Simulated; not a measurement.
# CuCl (F-43m): Grüneisen parameters, part 2 of 2

Wanted: mode Grüneisen parameters of CuCl (F-43m).

DFT LDA, scalar-relativistic, plane waves, PAW; PAW set soft_1.

So far, highest frequency on the path or at a solved wavevector (cm⁻¹): step 2 (response at finite wavevector) 289.

### 4. Phonons at the other volume, volume ratio 0.97

The phonons are repeated at this volume on the same k and q meshes.

The input, input.yaml:

```yaml
crystal:
  lattice:
    - [1.8224441635, 1.0521886284, 2.9757861045]
    - [-1.8224441635, 1.0521886284, 2.9757861045]
    - [0.0, -2.1043772567, 2.9757861046]
  atoms:
    - { symbol: Cu, position: [0.9914895357, 0.9914895357, 0.9914895357] }
    - { symbol: Cl, position: [0.2415104643, 0.2415104643, 0.2415104643] }
kpoints:
  mp_grid: { grid: [9, 9, 9] }
hamiltonian:
  xc: lda
  pseudopotentials: { kind: paw, paw: { folder: soft_1 }, xc_functional: pbe }
scf:
  occupations: { method: fixed }
output:
  eigenvalues: true
phonons:
  method: dfpt
  dielectric: true
  rigid_motions: translations
  qmesh: [3, 3, 3]
  temperatures: { t_max: 1000, t_step: 50 }
  qpath:
    path:
      - [[0.0, 0.0, 0.0], [0.5, 0.49997169, -2.831e-05], [0.62499292, 0.62495753, 0.24996461]]
      - [[0.74997877, 0.3749363, 0.37495753], [0.0, 0.0, 0.0], [0.49998584, 0.49995753, 0.49997169], [0.74998584, 0.49994338, 0.24995753], [0.5, 0.49997169, -2.831e-05]]
    npoints: 10
```

Launch:

```
$ dft run input.yaml --threads 4 --pin off --max-ram 10240MiB --backend cpu --events-out ev --progress --plain --runs-dir out
```

Numbers of over 12 decimals in the logs are rounded to 6 here.

The program printed:

```text
[...]
Crystal: 2 atoms, lattice volume = 34.237 Å³
Basis set: ecut = 420 eV, 645 PW (Γ), exchange–correlation on 50×50×50 points (8 copies of the dense FFT grid, shifted against one another)
Bands: 17, of which v1, the nominal top of the filled ones, is band 13 counted from 1 (12 counted from 0)
Symmetry: 6 space group operations
k-points: 205 of 729 (irreducible under 2 space group operations, time reversal used)
[...]
SCF iter   1: F=—  HF=-7601.180373 eV  |F-HF|=—  |Δ(HF+E_count)|=         —  Δρ=8.86e-2  dr2=2.47e0  ethr=3.10e-3  ⟨swp⟩=4.7  Hψ=15948  notcnv=0  defer=389
[...]
SCF iter  10: F=-7600.567078 eV  HF=-7600.567078 eV  |F-HF|=1.82e-11  |Δ(HF+E_count)|=   6.15e-9  Δρ=6.27e-7  dr2=7.78e-11  ethr=1.00e-12  ⟨swp⟩=7.1  Hψ=23768  notcnv=0
SCF 1 converged in 10 iterations: F = -7600.567078 eV  dr2 = 7.78e-11
[...]
NSCF: frozen V_eff on 8 k-points
DFPT response loops at Γ: preconditioner auto → none (the input reference at scf.mixing.eps_inf says where Resta's filter doesn't serve); β = 0.50; Broyden in place of MSR1
── the response to a field inside a basis, on 16×16×16 k-points: an SCF that follows is theirs, and a resumed run solves both again ──
Bands: 14, of which v1, the nominal top of the filled ones, is band 13 counted from 1 (12 counted from 0)
k-points: 408 of 4096 (time reversal used)
[...]
Eigensolver: Dense (408 Hₖ)
SCF iter   1: F=—  HF=-7600.566933 eV  |F-HF|=—  |Δ(HF+E_count)|=         —  Δρ=2.47e-4  dr2=5.65e-6  ethr=1.00e-1
[...]
SCF iter   4: F=-7600.566930 eV  HF=-7600.566931 eV  |F-HF|=1.01e-8  |Δ(HF+E_count)|=   3.14e-5  Δρ=1.97e-5  dr2=5.27e-8  ethr=2.17e-8
SCF 1 converged in 4 iterations: F = -7600.566930 eV  dr2 = 5.27e-8
[...]
SCF converged after 10 iterations
Free energy (F): -7600.567078 eV
[...]
Internal energy: -7600.567078 eV  (E = F + TS)
E sigma→0 (E₀):  -7600.567078 eV
Fermi energy:    8.906668 eV
[...]
--- Band table (eV; the first three rows and the last of 205) ---
  k-point 0: bands = [... 9 lower, 6.7945, 8.9065, 8.9067, 8.9067, 9.6191, 15.4341, 15.4341, 15.4355]
  k-point 1: bands = [... 9 lower, 6.7838, 8.4671, 8.8215, 8.8216, 10.2505, 15.1913, 15.6294, 15.6305]
  k-point 2: bands = [... 9 lower, 6.7769, 7.8577, 8.6041, 8.6042, 11.1975, 14.9687, 15.9801, 15.9807]
  k-point 204: bands = [... 9 lower, 6.8609, 7.0032, 7.9108, 8.0689, 12.3987, 15.1666, 16.2301, 16.5650]
--- Phonons (Γ-DFPT): 4 representative perturbations + reference, on 205 of 729 k-points (Σ response iterations 12) ---
  k mesh reduced under 2 symmetry operations, with k and −k counted as one. Each operation leaves every solved perturbation unchanged. A smaller set is not considered because the run solves the response to a homogeneous field
  ASR residual: 4.900e-4 → 0.000e0 eV/Å²; symmetrization residual: 4.023e-6 eV/Å²
  ASR residual per site (eV/Å²): 4.90e-4 6.57e-5
  Γ frequencies (cm⁻¹): 0.00 0.00 0.00 209.31 209.38 209.38
  ε∞ (high-frequency dielectric tensor):
        5.588642    -0.000000    -0.000000
       -0.000000     5.588642    -0.000000
       -0.000000    -0.000000     5.579946
  ε⁰ (static dielectric tensor: ions relaxed, cell fixed):
        6.916359    -0.000000    -0.000000
       -0.000000     6.916359    -0.000000
       -0.000000    -0.000000     6.905471
  ε⁰ − ε∞ (ionic part):
        1.327717    -0.000000    -0.000000
       -0.000000     1.327717    -0.000000
       -0.000000    -0.000000     1.325525
  softest optical mode at Γ: 209.31 cm⁻¹; the repairs (sum rule, projections) moved no ω² at Γ by more than (1.51 cm⁻¹)²
  Born effective charges Z* (e; rows j = field, columns β = displacement):
    site 0:
         0.95999   -0.00000   -0.00000
        -0.00000    0.95999   -0.00000
        -0.00000   -0.00000    0.95888
    site 1:
        -0.95999    0.00000    0.00000
         0.00000   -0.95999    0.00000
         0.00000    0.00000   -0.95888
  Z* charge neutrality: 8.776e-5 e pre-enforcement
  solved inside a basis spanned on kpoints, on 16×16×16 k-points, its susceptibility summed on 20×20×20: ε∞ is read to err by 2.1e-2, Z* by 2.0e-2 e (field_mesh: kpoints solves on kpoints); Z* is corrected for what the basis lacks
  optical modes at Γ without the LO–TO term, one row a degenerate level:
      ω (cm⁻¹)  modes    IR ((D/Å)²/amu)
        209.31      1             0.9322
        209.38      2             1.8687
  optical modes at Γ + LO–TO along q̂ = [1.0000, 0.0000, 0.0000]:
      ω (cm⁻¹)  modes    IR ((D/Å)²/amu)
        209.31      1             0.9322
        209.38      1             0.9344
        232.93      1             0.9344
  optical modes at Γ + LO–TO along q̂ = [0.0000, 1.0000, 0.0000]:
      ω (cm⁻¹)  modes    IR ((D/Å)²/amu)
        209.31      1             0.9322
        209.38      1             0.9344
        232.93      1             0.9344
  optical modes at Γ + LO–TO along q̂ = [0.0000, 0.0000, 1.0000]:
      ω (cm⁻¹)  modes    IR ((D/Å)²/amu)
        209.38      2             1.8687
        232.85      1             0.9322
--- Phonons (arbitrary-q DFPT): 6 irreducible q on the 3×3×3 mesh ---
[...]
interpolated dispersion: 63 rows × 6 modes
[...]
```

It took 1.7 min on 4 threads of Intel Xeon 6975P-C (Granite Rapids), shared host; peak memory 1.7 GiB.

This step gave:

| Property | Result |
| --- | --- |
| sum-rule residual before enforcement | 4.90e-4 eV/Å² |
| miss of the charge sum rule | 8.78e-5 e |
| estimated error of the dielectric tensor | 0.02134 |
| estimated error of the Born charges | 0.01952 e |
| highest frequency on the path or at a solved wavevector | 305.7 cm⁻¹ |
| mean frequency | 167.4 cm⁻¹ |
| Debye temperature (second moment) | 366 K |
| logarithmic mean frequency | 122.8 cm⁻¹ |
| highest optical mode at the zone centre (no LO-TO term) | 209.4 cm⁻¹ |
| lowest optical zone-centre mode | 209.3 cm⁻¹ |
| mean high-frequency dielectric constant | 5.586 |
| largest Born charge (third of the trace) | 0.9596 e |
| mean static dielectric constant | 6.913 |
| top of the zone-centre spectrum with the field | 232.9 cm⁻¹ |
| lowest mode on the q mesh (acoustic modes at Γ apart) | 29.57 cm⁻¹ |
| zero-point energy per atom | 31.14 meV |

Frequencies (cm⁻¹) solved at each irreducible wavevector; negative means imaginary. Frequencies by wavevector, by row:

```csv
q in reciprocal lattice units,star,mode 1,mode 2,mode 3,mode 4,mode 5,mode 6
0 0 0,1,0,0,0,209.3,209.4,209.4
0 0 0.3333,6,29.6,29.6,119,236.4,236.4,286.3
0 0.3333 0.3333,6,38.7,38.7,132.7,262.7,262.8,275.4
0 0.3333 -0.3333,6,37.3,55,140.6,261,279.3,292.2
0.3333 0.3333 0.3333,2,29.6,29.6,119,236.4,236.4,286.3
0.3333 0.3333 -0.3333,6,37.3,55,140.6,261.1,279.2,292.2
```

The highest optical mode at the zone centre (no LO-TO term) is 209.4 cm⁻¹, +19.2 cm⁻¹ against the base run.

### 5. Relaxing at another volume, volume ratio 1.03

The volume is scaled by 1.03 and held, while shape and atoms relax as far as symmetry allows. The modes can then be followed against volume.

input.yaml, the sections that differ from step 4:

```yaml
crystal:
  lattice:
    - [1.8592711393, 1.0734506928, 3.0359191968]
    - [-1.8592711393, 1.0734506928, 3.0359191968]
    - [0.0, -2.1469013856, 3.0359191968]
  atoms:
    - { symbol: Cu, position: [0.9914895357, 0.9914895357, 0.9914895357] }
    - { symbol: Cl, position: [0.2415104643, 0.2415104643, 0.2415104643] }
output:
  forces: true
  stress: true
  eigenvalues: true
relax:
  adjacent_minimum: "off"
  f_tol: 0.001
  max_steps: 60
  cell: { stress_tol: 0.01, fix: [volume] }
# kpoints, hamiltonian, scf: as in step 4
# phonons: removed
```

The program printed:

```text
[...]
Crystal: 2 atoms, lattice volume = 36.355 Å³
Basis set: ecut = 420 eV, 725 PW (Γ)
Bands: 17, of which v1, the nominal top of the filled ones, is band 13 counted from 1 (12 counted from 0)
Symmetry: 6 space group operations
[...]
k-points: 85 of 729 (time reversal used)
[...]
--- Relaxed structure (1 steps of the walk, 1 accepted, 1 SCFs on fresh bases) ---
[...]
cell:  # Å, volume = 36.3552 Å³
    - [1.859271, 1.073451, 3.0359191968]
    - [-1.859271, 1.073451, 3.0359191968]
    - [0.0, -2.146901, 3.0359191968]
  atoms:
    - { symbol: Cu, position: [0.9914895357, 0.9914895357, 0.9914895357] }
    - { symbol: Cl, position: [0.2415104643, 0.2415104643, 0.2415104643] }
[key lines of the parts left out:]
SCF converged after 7 iterations
Free energy (F): -7600.567998 eV
Fermi energy:    8.007426 eV
P = ⅓ Tr σ = -2.0401 GPa (-20.401 kbar)
```

Run time: 1.7 s. Hardware: 4 threads; peak memory 0.44 GiB; 6 s of CPU time.

Little changed from the start: no atom moved by 0.005 Å and no cell edge by 0.1 %.

Numbers from this step:

```yaml
pressure: -2.040 GPa
gap_on_the_k_mesh: 0.5716 eV
volume_per_atom: 18.18 Å³
direct_gap_on_mesh: 0.5716 eV
```

### 6. Phonons at the other volume, volume ratio 1.03

The phonons are repeated at this volume on the same k and q meshes.

input.yaml, the sections that differ from step 5:

```yaml
output:
  eigenvalues: true
phonons:
  method: dfpt
  dielectric: true
  rigid_motions: translations
  qmesh: [3, 3, 3]
  temperatures: { t_max: 1000, t_step: 50 }
  qpath:
    path:
      - [[0.0, 0.0, 0.0], [0.5, 0.49997169, -2.831e-05], [0.62499292, 0.62495753, 0.24996461]]
      - [[0.74997877, 0.3749363, 0.37495753], [0.0, 0.0, 0.0], [0.49998584, 0.49995753, 0.49997169], [0.74998584, 0.49994338, 0.24995753], [0.5, 0.49997169, -2.831e-05]]
    npoints: 10
# crystal, kpoints, hamiltonian, scf: as in step 5
# relax: removed
```

The program printed:

```text
[...]
Crystal: 2 atoms, lattice volume = 36.355 Å³
Basis set: ecut = 420 eV, 725 PW (Γ), exchange–correlation on 50×50×50 points (8 copies of the dense FFT grid, shifted against one another)
Bands: 17, of which v1, the nominal top of the filled ones, is band 13 counted from 1 (12 counted from 0)
Symmetry: 6 space group operations
[...]
ω (cm⁻¹)  modes    IR ((D/Å)²/amu)
[...]
171.54      1             1.1135
        202.46      1             1.1135
  optical modes at Γ + LO–TO along q̂ = [0.0000, 0.0000, 1.0000]:
      ω (cm⁻¹)  modes    IR ((D/Å)²/amu)
        171.54      2             2.2270
        202.38      1             1.1084
--- Phonons (arbitrary-q DFPT): 6 irreducible q on the 3×3×3 mesh ---
[...]
interpolated dispersion: 63 rows × 6 modes
[...]
[key lines of the parts left out:]
SCF converged after 11 iterations
Free energy (F): -7600.567999 eV
Fermi energy:    8.007425 eV
```

Wall time 1.8 min (4 threads); peak memory 1.7 GiB.

Numbers from this step:

| Property | Result |
| --- | --- |
| sum-rule residual before enforcement | 1.06e-4 eV/Å² |
| miss of the charge sum rule | 5.36e-4 e |
| estimated error of the dielectric tensor | 0.03172 |
| estimated error of the Born charges | 0.02001 e |
| highest frequency on the path or at a solved wavevector | 273.6 cm⁻¹ |
| mean frequency | 150.1 cm⁻¹ |
| Debye temperature (second moment) | 321 K |
| logarithmic mean frequency | 119 cm⁻¹ |
| highest optical mode at the zone centre (no LO-TO term) | 171.5 cm⁻¹ |
| lowest optical zone-centre mode | 171.5 cm⁻¹ |
| mean high-frequency dielectric constant | 5.643 |
| largest Born charge (third of the trace) | 1.047 e |
| mean static dielectric constant | 7.860 |
| top of the zone-centre spectrum with the field | 202.5 cm⁻¹ |
| lowest mode on the q mesh (acoustic modes at Γ apart) | 37.73 cm⁻¹ |
| zero-point energy per atom | 27.91 meV |

The highest optical mode at the zone centre (no LO-TO term) is 171.5 cm⁻¹, -18.7 cm⁻¹ against the base run.

The log warns of the k mesh: “the force constants stand on the 9×9×9 k-mesh, whose period is 13.82 times the interband length at k = (0.0000, 0.0000, 0.0000), direct gap 0.572 eV, under 14: take them and everything formed from them as unconverged”.

### 7. Grüneisen parameters

The Grüneisen parameter of a mode is minus the logarithmic change of its frequency with volume, −d ln ω / d ln V; weighted by heat capacity it gives the expansion.

This step gave:

```
bulk modulus : 74.8 GPa
```

Phonon branches along the path, in cm⁻¹:

```csv
point,branch 1,branch 2,branch 3,branch 4,branch 5,branch 6
Γ,0,0,0,190,190,217
halfway,38,38,107,227,228,244
X,50,50,136,259,259,279
halfway,49,52,136,256,262,277
U,46,55,134,249,268,272
jump to K,46,55,134,249,268,272
halfway,27,53,106,213,230,256
Γ,0,0,0,190,190,217
halfway,28,28,100,209,209,251
L,40,40,122,225,225,289
halfway,41,55,128,238,246,282
W,41,60,136,258,265,270
halfway,46,56,136,259,261,275
X,50,50,136,259,259,279
```

The same for volume x 0.97:

| point | branch 1 | branch 2 | branch 3 | branch 4 | branch 5 | branch 6 |
| --- | --- | --- | --- | --- | --- | --- |
| Γ | 0 | 0 | 0 | 209 | 209 | 233 |
| X | 44 | 44 | 146 | 278 | 278 | 294 |
| U | 40 | 52 | 144 | 268 | 283 | 291 |
| K | 40 | 52 | 144 | 268 | 283 | 291 |
| Γ | 0 | 0 | 0 | 209 | 209 | 233 |
| L | 34 | 34 | 128 | 244 | 244 | 306 |
| W | 35 | 58 | 145 | 277 | 279 | 288 |
| X | 44 | 44 | 146 | 278 | 278 | 294 |

The same for volume x 1.03:

```csv
point,branch 1,branch 2,branch 3,branch 4,branch 5,branch 6
Γ,0,0,0,172,172,202
X,54,54,127,241,241,265
U,50,56,126,231,253,256
K,50,56,126,231,253,256
Γ,0,0,0,172,172,202
L,43,43,116,207,207,274
W,45,61,127,241,251,252
X,54,54,127,241,241,265
```

The first set of phonon branches as a text plot (rows in cm⁻¹):

```
    299 |
    287 |                                      ********
    274 |         *************               *        **********
    261 |        *  ****** **  **            *          *********
    248 |      *****    **** **  *          *         ***
    236 |    ** *           *  ** **      **       ****
    223 |*******             *** *  ******    ******
    210 |   *                   ****        **
    197 | **                      ****  ****
    185 |*                            **
    172 |
    159 |
    146 |
    134 |         ***********                         ***********
    121 |       **           ***              ********
    108 |      *                *            *
     96 |    **                  *          *
     83 |                                  *
     70 |   *                     **      *
     57 |              **********   *                ***********
     45 |  *    *************    ***     *      *****************
     32 | * ****             ****   **  *   ****
     19 |  *                     *** *    **
      6 |**                         ******
         Γ           X  U|K            Γ         L        W     X
```

Mode Grueneisen parameter -dln(w)/dln(V), modes matched by rank; at Γ the acoustic branches take the value of a neighbouring point of the path. The mode Grüneisen parameters at the labelled points ():

```csv
point,branch 1,branch 2,branch 3,branch 4,branch 5,branch 6
Γ,-4.48,-4.48,1.92,3.32,3.33,2.34
halfway,-4.03,-4.03,2.12,2.73,2.73,2.02
X,-3.27,-3.27,2.26,2.37,2.36,1.72
halfway,-3.37,-2.43,2.24,2.39,2.26,1.78
U,-3.63,-1.16,2.20,2.47,1.89,2.12
jump to K,-3.63,-1.16,2.20,2.47,1.89,2.12
halfway,-4.99,-1.24,1.78,2.91,2.61,2.06
Γ,-5.51,-2.00,1.40,3.33,3.33,2.34
halfway,-4.25,-4.25,1.43,2.99,2.99,2.08
L,-3.89,-3.89,1.69,2.75,2.75,1.85
halfway,-4.12,-0.98,2.02,2.57,2.28,1.93
W,-4.39,-0.64,2.20,2.36,1.76,2.25
halfway,-3.69,-1.71,2.23,2.37,2.21,1.84
X,-3.27,-3.27,2.26,2.37,2.36,1.72
```

The mode Grüneisen parameters as a text plot (rows in , shown from -5.2 to 3.3 only):

```
   3.15 |****                    ************
   2.80 |    ***             *****           *********
   2.44 |***    *************  **   ******          *************
   2.09 |***************************      *****      ************
   1.73 |        ******** **   *****          ********   *** ****
   1.38 |                           ****  ****
   1.02 |                               **
   0.66 |
   0.31 |
  -0.05 |
  -0.40 |
  -0.76 |                  ****                        *****
  -1.11 |                 *    **                     *     *
  -1.47 |                *       *                   *       *
  -1.82 |               *         ******            *
  -2.18 |                                                     *
  -2.53 |              *                           *
  -2.89 |                                                      *
  -3.25 |         *******                                      **
  -3.60 |        *       **                       *           *
  -3.96 |      **          **                 *********     **
  -4.31 |******              **            ***         *****
  -4.67 |                      *        ***
  -5.02 |                       **
         Γ           X  U|K            Γ         L        W     X
```

(dS/dlnV)/C_V. The thermodynamic Grueneisen parameter by temperature:

| temperature (K) | thermodynamic Grueneisen parameter |
| --- | --- |
| 50 | -1.78 |
| 100 | -0.346 |
| 150 | 0.12 |
| 200 | 0.299 |
| 250 | 0.384 |
| 300 | 0.43 |
| 350 | 0.459 |
| 400 | 0.477 |
| 450 | 0.489 |
| 500 | 0.498 |
| 550 | 0.505 |
| 600 | 0.511 |
| 650 | 0.514 |
| 700 | 0.518 |
| 750 | 0.52 |
| 800 | 0.522 |
| 850 | 0.524 |
| 900 | 0.526 |
| 950 | 0.526 |
| 1000 | 0.527 |

Gamma C_V/(B V) at the static volume. The volume expansion by temperature:

```
temperature (K)  volume expansion (1e-6/K)
             50                      -21.2
            100                      -6.98
            150                          3
            200                       8.17
            250                         11
            300                       12.7
            350                       13.7
            400                       14.4
            450                       14.9
            500                       15.3
            550                       15.6
            600                       15.8
            650                       15.9
            700                       16.1
            750                       16.1
            800                       16.2
            850                       16.3
            900                       16.4
            950                       16.4
           1000                       16.4
```

### 8. Results

```
bulk modulus                               : 74.8 GPa
gap deformation potential                  : -2.35 eV
thermodynamic Grüneisen parameter at 300 K : 0.43
volume expansion at 300 K, estimated       : 12.68 × 10⁻⁶ K⁻¹
```

**Reading.** By this estimate the volume grows by 12.7 × 10⁻⁶ per kelvin at 300 K. Without the field, the highest optical mode at Γ goes from 209 to 172 cm⁻¹ as the cell grows, a Grüneisen parameter of 3.32. Mode parameters on the path run from -5.5 to 3.3, with a median of 2.0. Modes with negative values stiffen as the cell grows and pull against the expansion. Branches are matched by rank, so values near crossings are rough. The expansion is the Grüneisen estimate at the static volume, with the static bulk modulus. With the field response the log warns that the k mesh is coarse for the force constants too, so the frequencies may not be converged. The relaxed cell left the space group of the starting entry, even within 0.1 Å, so it may not be the phase that the entry, or a measurement on it, describes. The program warns that the interpolation holds no quadrupole term, so branches close to Γ can be off in this crystal. In at least one run the field response is not settled by the k meshes in reach, so its dielectric tensor, Born charges and longitudinal modes are rough. The PAW files were made for PBE and serve the other functionals too.

[Logs are printed without paths, hosts, clocks, repeated set-up lines and the standing remarks that a program may print on its own settings, such as how far it seeks lower states.]

[Hosts, paths, dates, database ids (printed as entryN), source tags and the programs' standing remarks are cut or masked in the printed files.]
